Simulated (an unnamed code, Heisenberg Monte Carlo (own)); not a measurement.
# EuCuP: the spin model worked by hand

The couplings of EuCuP come from one DFT run. What ordering temperature do they give in mean field, and can the program's values be reproduced by hand?

Main program and level: unnamed code; PBEsol with U = 6 eV on Eu f; plane-wave spin-polarised DFT, collinear, default PAW files, exchange couplings from one run's states.

In doubt: couplings from runs with rigid moments are approximate, which bears on exchange couplings and what follows from them.

### Step 1. Set-up

It takes space group P6_3/mmc (No. 194, hexagonal). The conventional cell has a = 4.039 Å, b = 4.039 Å, c = 8.289 Å, α = 90.00°, β = 90.00°, γ = 120.00°. Nearest to Eu lie 6 Cu at 3.12 Å and 6 P at 3.12 Å. Nearest to Cu lie 3 P at 2.33 Å and 6 Eu at 3.12 Å. P has 3 Cu at 2.33 Å and 6 Eu at 3.12 Å nearest. Farther neighbours are not listed.

Coordinates:

```cif
data_structure
_symmetry_space_group_name_H-M 'P 1'
_symmetry_Int_Tables_number 1
_cell_length_a 4.0394
_cell_length_b 4.0394
_cell_length_c 8.2894
_cell_angle_alpha 90.000
_cell_angle_beta 90.000
_cell_angle_gamma 120.000
_cell_volume 117.13
loop_
_atom_site_label
_atom_site_type_symbol
_atom_site_fract_x
_atom_site_fract_y
_atom_site_fract_z
_atom_site_occupancy
Eu1 Eu 0.00000 0.00000 0.00000 1
Eu2 Eu 0.00000 0.00000 0.50000 1
Cu3 Cu 0.66667 0.33333 0.25000 1
Cu4 Cu 0.33333 0.66667 0.75000 1
P5 P 0.66667 0.33333 0.75000 1
P6 P 0.33333 0.66667 0.25000 1
```

### Step 2. The couplings

Input file input.yaml:

```yaml
crystal:
  lattice:
    - [4.0393754261, 0.0, 0.0]
    - [-2.0196877131, 3.4982017344, 0.0]
    - [0.0, 0.0, 8.28939214]
  atoms:
    - { symbol: Eu, position: [0.0, 0.0, 0.0], spin: 6.9 }
    - { symbol: Eu, position: [0.0, 0.0, 0.5], spin: 6.9 }
    - { symbol: Cu, position: [0.66666667, 0.33333333, 0.25] }
    - { symbol: Cu, position: [0.33333333, 0.66666667, 0.75] }
    - { symbol: P, position: [0.66666667, 0.33333333, 0.75] }
    - { symbol: P, position: [0.33333333, 0.66666667, 0.25] }
magnetization:
  spin_polarized: true
kpoints:
  mp_grid: { grid: [10, 10, 4] }
  band_path:
    path:
      - [0.0, 0.0, 0.0]
      - [0.5, 0.0, 0.0]
      - [0.3333333333, 0.3333333333, 0.0]
      - [0.0, 0.0, 0.0]
      - [0.0, 0.0, 0.5]
      - [0.5, 0.0, 0.5]
      - [0.3333333333, 0.3333333333, 0.5]
    npoints: 11
hamiltonian:
  xc: pbesol
  hubbard:
    sites: [{ species: Eu, l: f, u_eff: 6.0 }]
    projectors: ortho-atomic
scf:
  occupations: { method: fermi_dirac, width: 0.05 }
  lower_state_search: "off"
output:
  write_bands: true
  eigenstates:
    nscf_kmesh: { grid: [10, 10, 4] }
    top_band: c123
    exchange_couplings: { magnetic: [{ species: Eu }] }
checkpoint:
  read: ground.run
```

The run is started by

```
$ dft run input.yaml --threads 4 --pin off --max-ram 8192MiB --backend cpu --events-out ev --progress --plain --runs-dir out
```

Numbers of over 12 decimals in the logs are rounded to 6 here.

What it wrote:

```text
[...]
k-point 1 ↑: bands = [... 37 lower, 10.8245, 10.8245, 10.8405, 10.8405, 10.8449, 10.8455, 11.2729, 12.0685, ... 13 higher]
  k-point 2 ↑: bands = [... 37 lower, 10.8307, 10.8307, 10.8307, 10.8452, 10.8452, 10.9221, 10.9221, 12.4320, ... 13 higher]
  k-point 41 ↓: bands = [... 37 lower, 16.3272, 17.1689, 17.1689, 17.6066, 17.6066, 18.3668, 18.3668, 19.1488, ... 13 higher]
Occupation matrices written to <dir>
[key lines of the parts left out:]
SCF converged after 3 iterations
Magnetization: 14.0618 μB (48.0309 up, 33.9691 down)
Free energy (F): -31991.256011 eV
Fermi energy:    12.368686 eV
```

Run time: 4.5 min. Hardware: 4 threads of Intel Xeon Platinum 8488C (Sapphire Rapids), shared host; peak memory 3.3 GiB.

This run about the ferromagnetic state, at constrained moments, gave the couplings below. The convention is E = −Σ J_ij e_i·e_j over ordered pairs of unit vectors, so every pair counts twice and J > 0 favours parallel moments. The Eu atoms that carry the moments see the same couplings, so one of them stands for all; s is +1 for neighbours whose moment is parallel in this state and −1 for opposed ones.

| distance (Å) | neighbours z | s | J (meV) |
| --- | --- | --- | --- |
| 4.04 | 6 | +1 | 0.814 |
| 4.14 | 2 | +1 | 0.495 |
| 5.79 | 12 | +1 | 0.115 |
| 7.00 | 6 | +1 | 0.0235 |
| 8.08 | 6 | +1 | 0.0797 |
| 8.13 | 12 | +1 | 0.0879 |
| 8.29 | 2 | +1 | 0.0297 |
| 9.08 | 12 | +1 | 0.0152 |
| 9.22 | 12 | +1 | 0.00892 |

Shells beyond 9.22 Å are left out: from this cut on the running sum stays, over the next shells, within 2.5 % of the sum out to 11.5 Å, so closeness to the program's value is partly built in; the exercise shows the formula.

### Step 3. Mean-field temperature

Replace the neighbours of one spin by their thermal mean, ⟨e_j⟩ = s_j m ẑ. Since each pair enters the energy twice, the spin feels E = −h e_z with h = 2 J₀ m and J₀ = Σ z s J. A classical unit vector in this field has m = L(h/k_BT), and the Langevin function starts as L(x) ≈ x/3. A solution with m ≠ 0 first appears where 2 J₀/(3 k_BT) = 1.

| distance (Å) | z × s × J | term (meV) | running J₀ (meV) | 2 J₀/3k_B (K) |
| --- | --- | --- | --- | --- |
| 4.04 | 6 × (+1) × (0.814) | 4.88 | 4.88 | 37.8 |
| 4.14 | 2 × (+1) × (0.495) | 0.99 | 5.87 | 45.4 |
| 5.79 | 12 × (+1) × (0.115) | 1.38 | 7.25 | 56.1 |
| 7.00 | 6 × (+1) × (0.0235) | 0.141 | 7.39 | 57.2 |
| 8.08 | 6 × (+1) × (0.0797) | 0.478 | 7.87 | 60.9 |
| 8.13 | 12 × (+1) × (0.0879) | 1.05 | 8.93 | 69.1 |
| 8.29 | 2 × (+1) × (0.0297) | 0.0594 | 8.99 | 69.5 |
| 9.08 | 12 × (+1) × (0.0152) | 0.182 | 9.17 | 70.9 |
| 9.22 | 12 × (+1) × (0.00892) | 0.107 | 9.28 | 71.8 |

With k_B = 0.08617 meV/K: T = 2 × 9.277 / (3 × 0.08617) = 71.8 K. The program, summing all shells, gives 72.2 K.

### Step 4. A check against total energies

The energy of a collinear order is −Σ z s J a spin, with the signs s of that order. Summed by program over every pair out to 11.5 Å, against the free energies of self-consistent runs at a smearing of 0.05 eV (meV a magnetic atom, above «ferro ++»; q in fractions of the reciprocal vectors of the smallest cell):

| typed order | from the couplings | self-consistent | largest moment (μB) |
| --- | --- | --- | --- |
| antiferro q=(0,0,1/2) +−+− | 3.98 | 4.12 | 6.89 |
| antiferro +− | 7.33 | 7.86 | 6.89 |
| antiferro q=(0,1/2,0) +−+− | 10.3 | 10.8 | 6.88 |
| antiferro q=(0,1/2,1/2) +−+− | 10.7 | 11.0 | 6.88 |
| antiferro q=(0,1/2,0) +−−+ | 11.0 | 11.2 | 6.88 |

### Step 5. What came out

| Item | Value |
| --- | --- |
| J₀ from the table | 9.28 meV |
| mean-field temperature by hand | 71.8 K |
| mean-field temperature of the program | 72.2 K |

What this shows: The table gives J₀ = 9.28 meV and a mean-field temperature of 71.8 K, 0.58 % from the program's value. Summed by distance, the neighbours at 4.04 Å support the order most, with 4.88 meV. The couplings miss the energies of the other orders by up to 7 %; leaving out the last 1 Å of pairs moves the sums by up to 0.251 meV. Fluctuations lower the estimate: 59.9 K by Tyablikov, 57.1 K by Monte Carlo (own code), smoothed heat-capacity peak and 63.7 K by its susceptibility peak, against 72.2 K in mean field.

Caveats: In sibling runs with other settings (the kind of rotation and strain; 1 of 6 at rigid moments) the mean-field temperature, where this order stays the lowest by its couplings, runs from 34.1 to 122 K. This exercise is set only for crystals whose listed pairs give the program's mean-field value within 4 %, so that agreement is no test of the method. Temperatures are for classical spins of fixed length. Couplings of f moments are uncertain: rigid ones can be several times the constrained ones, and both can miss. The cell is a computed entry of a database, at its computed volume; whether it is the phase that this substance takes at low temperature was not checked, so the results belong to this structure alone. The program's own search for lower states was off in the run that this rests on. The 4f shell is half filled, so it carries no orbital moment to first order.

[Logs and program files are shortened in this print: banners, set-up blocks, solver, clock and traceback lines can be left out without a mark of their own.]

[Logs are printed without paths, hosts, clocks, repeated set-up lines and the standing remarks that a program may print on its own settings, such as how far it seeks lower states.]

[Hosts, paths, dates, database ids (printed as entryN), source tags and the programs' standing remarks are cut or masked in the printed files.]

[Where a cell is said to come from a database of computed structures, the database is the Materials Project.]
